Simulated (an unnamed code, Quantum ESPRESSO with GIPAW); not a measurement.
# How far relaxation moves the shieldings of TlF

Shieldings are sensitive to bond lengths. How much do they change when the atoms of TlF are relaxed?

Method: DFT, PBEsol, plane-wave PAW (pslibrary 1.0.0 recipes), relaxation, in Quantum ESPRESSO with GIPAW 8.0dev (patched build).

Most raw output is cut from this account.

## (1) Set-up

The structure is orthorhombic, space group Pbcm (No. 57). The conventional cell has a = 6.096 Å, b = 5.489 Å, c = 5.183 Å, α = 90.00°, β = 90.00°, γ = 90.00°. Nearest to Tl lie 2 F at 2.43 to 2.55 Å. Nearest to F lie 2 Tl at 2.43 to 2.55 Å. Farther neighbours and most contacts between anions are not listed.

## (2) A first single point

A self-consistent run at fixed geometry supplies the density and the potential.

input.yaml reads:

```yaml
crystal:
  lattice:
    - [6.09556, 0.0, 0.0]
    - [0.0, 5.4886, 0.0]
    - [0.0, 0.0, 5.183]
  atoms:
    - { symbol: Tl, position: [0.745, 0.5096, 0.25] }
    - { symbol: Tl, position: [0.255, 0.4904, 0.75] }
    - { symbol: Tl, position: [0.745, 0.9904, 0.75] }
    - { symbol: Tl, position: [0.255, 0.0096, 0.25] }
    - { symbol: F, position: [0.1407, 0.5628, 0.25] }
    - { symbol: F, position: [0.8593, 0.4372, 0.75] }
    - { symbol: F, position: [0.1407, 0.9372, 0.75] }
    - { symbol: F, position: [0.8593, 0.0628, 0.25] }
kpoints:
  mp_grid: { grid: [3, 3, 4] }
scf:
  occupations: { method: fermi_dirac, width: 0.02 }
hamiltonian:
  xc: pbesol
output:
  forces: true
  stress: true
  efg: {}
```

Started as:

```console
> dft run input.yaml --threads 4 --pin off --max-ram 8192MiB --backend cpu --events-out ev --progress --plain --runs-dir out
```

It took 2.9 s on 4 threads of Arm Neoverse V1, shared host; peak memory 0.56 GiB.

| Item | Value |
| --- | --- |
| free energy | -48386.5271 eV |
| Fermi energy | 6.325 eV |
| gap by band count | 3.235 eV |
| electrons | 80 |
| symmetry operations | 8 |
| pressure | -0.8745 GPa |

The run ends at a pressure of -0.87 GPa, with forces up to 0.082 eV/Å.

## (3) Relaxation

The free atoms are relaxed at fixed cell.

relax.in reads:

```
&control
  calculation = 'relax'
  prefix = 'x'
  outdir = './tmp/'
  pseudo_dir = './'
  nstep = 50
  forc_conv_thr = 6.0d-04
  etot_conv_thr = 1.0d-05
/
&system
  ibrav = 0
  nat = 8
  ntyp = 2
  ecutwfc = 50
  ecutrho = 330
  nbnd = 40
/
&electrons
  conv_thr = 1.0d-08
  mixing_beta = 0.7
  electron_maxstep = 100
/
&ions
/
ATOMIC_SPECIES
  Tl 204.380 Tl.pbesol-dn-kjpaw_psl.1.0.0-gipaw.UPF
  F 18.998 F.pbesol-n-kjpaw_psl.1.0.0-gipaw.UPF
CELL_PARAMETERS angstrom
  6.09556000 0.00000000 0.00000000
  0.00000000 5.48860000 0.00000000
  0.00000000 0.00000000 5.18300000
ATOMIC_POSITIONS crystal
  Tl 0.74500000 0.50960000 0.25000000
  Tl 0.25500000 0.49040000 0.75000000
  Tl 0.74500000 0.99040000 0.75000000
  Tl 0.25500000 0.00960000 0.25000000
  F 0.14070000 0.56280000 0.25000000
  F 0.85930000 0.43720000 0.75000000
  F 0.14070000 0.93720000 0.75000000
  F 0.85930000 0.06280000 0.25000000
K_POINTS automatic
  4 4 5 1 1 1
```

Started as:

```console
> mpirun -np 4 pw.x -nk 4 -in relax.in > relax.out
```

The steps of the relaxation:

```csv
step,energy less that of the first step (eV),largest force (eV/Å)
1,0.0000,0.0684
2,-0.0007,0.0615
3,-0.0014,0.0573
4,-0.0023,0.0513
5,-0.0034,0.0423
6,-0.0044,0.0286
7,-0.0048,0.0175
8,-0.0048,0.0165
```

The atoms that moved most (Å):

```csv
atom,dx,dy,dz,length
F7,0.019,-0.007,0.000,0.020
F5,0.019,0.007,0.000,0.020
F8,-0.019,0.007,0.000,0.020
F6,-0.019,-0.007,0.000,0.020
Tl1,0.011,-0.012,0.000,0.017
Tl3,0.011,0.012,0.000,0.017
Tl4,-0.011,-0.012,0.000,0.017
Tl2,-0.011,0.012,0.000,0.017
```

The relaxed structure:

```
CELL_PARAMETERS angstrom
6.09556 0.00000 0.00000
0.00000 5.48860 0.00000
0.00000 0.00000 5.18300
ATOMIC_POSITIONS crystal
Tl 0.74682 0.50735 0.25000
Tl 0.25318 0.49265 0.75000
Tl 0.74682 0.99265 0.75000
Tl 0.25318 0.00735 0.25000
F 0.14381 0.56415 0.25000
F 0.85619 0.43585 0.75000
F 0.14381 0.93585 0.75000
F 0.85619 0.06415 0.25000
```

The relaxation ends 0.6 meV an atom lower, with a largest force of 0.017 eV/Å.

## (4) Shieldings on the relaxed structure

The current that a uniform magnetic field induces gives the shielding at each nucleus.

pw.x and gipaw.x (a patched development version of Quantum ESPRESSO), PBEsol, 55 Ry, mesh 5×5×6.

nmr.in reads:

```
&inputgipaw
  job = 'nmr'
  prefix = 'x'
  tmp_dir = './tmp/'
  restart_mode = 'from_scratch'
  verbosity = 'low'
  q_gipaw = 0.01
  spline_ps = .true.
  conv_threshold = 1.0d-14
  use_nmr_macroscopic_shape = .false.
  pawproj(1) = .true.
  pawproj(2) = .true.
/
```

Started as:

```console
> mpirun -np 4 gipaw.x -in nmr.in > nmr.out
```

Before and after:

```csv
site,atom no.,mean bond before (Å),after (Å),σ_iso before (ppm),after (ppm)
Tl,1,2.704,2.700,9151.1,9146.8
F,5,2.704,2.700,126.5,127.4
```

## (5) Results

* σ_iso of Tl: 9147 ppm
* σ_iso of F: 127.4 ppm

In words: The largest change of shielding is -4.3 ppm, on Tl. The largest move of an atom is 0.020 Å in the cell's frame. Spin-orbit coupling is missing, which matters for Tl and for the light atoms bound to such centres. The scalar-relativistic files are used with non-relativistic response operators, which weighs most on the heavy atoms' own shieldings. This build of gipaw.x prints that it is not audited and that its numbers are no references by themselves. The session's other runs are not shown; 0 of its 12 runs failed.

[Logs are printed without paths, hosts, clocks, repeated set-up lines and the standing remarks that a program may print on its own settings, such as how far it seeks lower states.]

[Hosts, paths, dates, database ids (printed as entryN), source tags and the programs' standing remarks are cut or masked in the printed files.]
